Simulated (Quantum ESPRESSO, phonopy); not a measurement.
# SrO: free energy at 300 K against volume, fitted and tested on a withheld row

The database entry behind the starting cell differs from later determinations by our own check (about 0.5 % short), so it need not match the best structure at ambient conditions.

System: SrO, 1 Sr and 1 O in the cell, space group Fm-3m. From the study “SrO (Fm-3m): a volume series of phonon spectra”.

Method: DFT PBE+D3(BJ), scalar-relativistic, plane waves, GBRV ultrasoft pseudopotentials (Quantum ESPRESSO 7.5). Settings shared by all rows: cutoff 45 Ry. The q-mesh is coarse, and the expansion can converge slowly with it.

Computed values, one withheld:

```csv
volume (Å³/atom),free energy at 300 K (meV/atom)
16.561,9.90
16.817,?
17.073,1.19
17.329,0.13
17.585,0.99
17.927,4.98
```

Q: Choose a law, fit it, and give the withheld free energy at 300 K (volume = 16.817 Å³/atom).

**Law.** Energy against volume follows the Birch–Murnaghan form, which is a polynomial in the Eulerian strain: second order (which fixes B′ at 4), a parabola in t = (V/17.329)^(−2/3) − 1. In symbols, E = c0 + c1 t + c2 t², with free energy at 300 K in meV/atom.

**Fit.** Least squares on 5 rows gives c0 = 0.11512, c1 = 8.5137 and c2 = 10113.4.

```csv
volume (Å³/atom),t,computed,fit,computed − fit
16.561,0.030682,9.90,9.897,0.003
17.073,0.0099715,1.19,1.206,-0.016
17.329,0,0.13,0.115,0.015
17.585,-0.0097289,0.99,0.990,0.000
17.927,-0.022364,4.98,4.983,-0.003
```

The slope vanishes at t = -4.21e-4, so the minimum lies at V = 17.329 × (1 + t)^(−3/2) = 17.34 Å³/atom. There B = V d²E/dV² = (4/9)(1 + t)² (d²E/dt²) / V = 83 GPa.

**Prediction.** At volume = 16.817 Å³/atom, t = 0.020195, so the law predicts 4.412 meV/atom. The computed value is 4.42 meV/atom, 0.008 above the prediction. The row lies between fitted rows, so this is an interpolation. The miss is about equal to the rms residual of the fit, 0.010.

Wall times in the study that this comes from, which may hold more runs than are used here (PBE+D3(BJ), SrO, cutoff 45 Ry), on shared hosts:

| program | run | atoms | k-mesh | supercell | hardware | runs | wall time |
| --- | --- | --- | --- | --- | --- | --- | --- |
| Quantum ESPRESSO's pw.x | SCF | 2 | 6×6×6 | – | 4 MPI ranks of Arm Neoverse V2 | 1 | 2.2 s |
| Quantum ESPRESSO's pw.x | cell relaxation | 2 | 8×8×8 | – | 4 MPI ranks of Arm Neoverse V2 | 1 | 13 s |
| Quantum ESPRESSO's pw.x | SCF | 2 | 8×8×8 | – | 4 MPI ranks of Arm Neoverse V2 | 6 | 4.4 to 5.9 s each |
| Quantum ESPRESSO's d3hess.x | Hessian of the dispersion term | 2 | 8×8×8 | – | 1 thread of Arm Neoverse V2 | 5 | 1.5 to 1.6 s each |
| Quantum ESPRESSO's ph.x | phonons by linear response | 2 | 8×8×8 | – | 4 MPI ranks of Arm Neoverse V2 | 6 | 39 to 42 s each |
| Quantum ESPRESSO's pw.x | SCF | 16 in the unit cell | 3×3×3 | 2×2×2 | 2 MPI ranks of Arm Neoverse V2 | 7 | 1.7 to 2.2 min each |

Each time is that of one step. Some steps read the files of earlier runs, which need not all be listed here.

[Logs are printed without paths, hosts, clocks, repeated set-up lines and the standing remarks that a program may print on its own settings, such as how far it seeks lower states.]

[Hosts, paths, dates, database ids (printed as entryN), source tags and the programs' standing remarks are cut or masked in the printed files.]

[A step with changed settings may run another functional than the one named; its input shows which.]
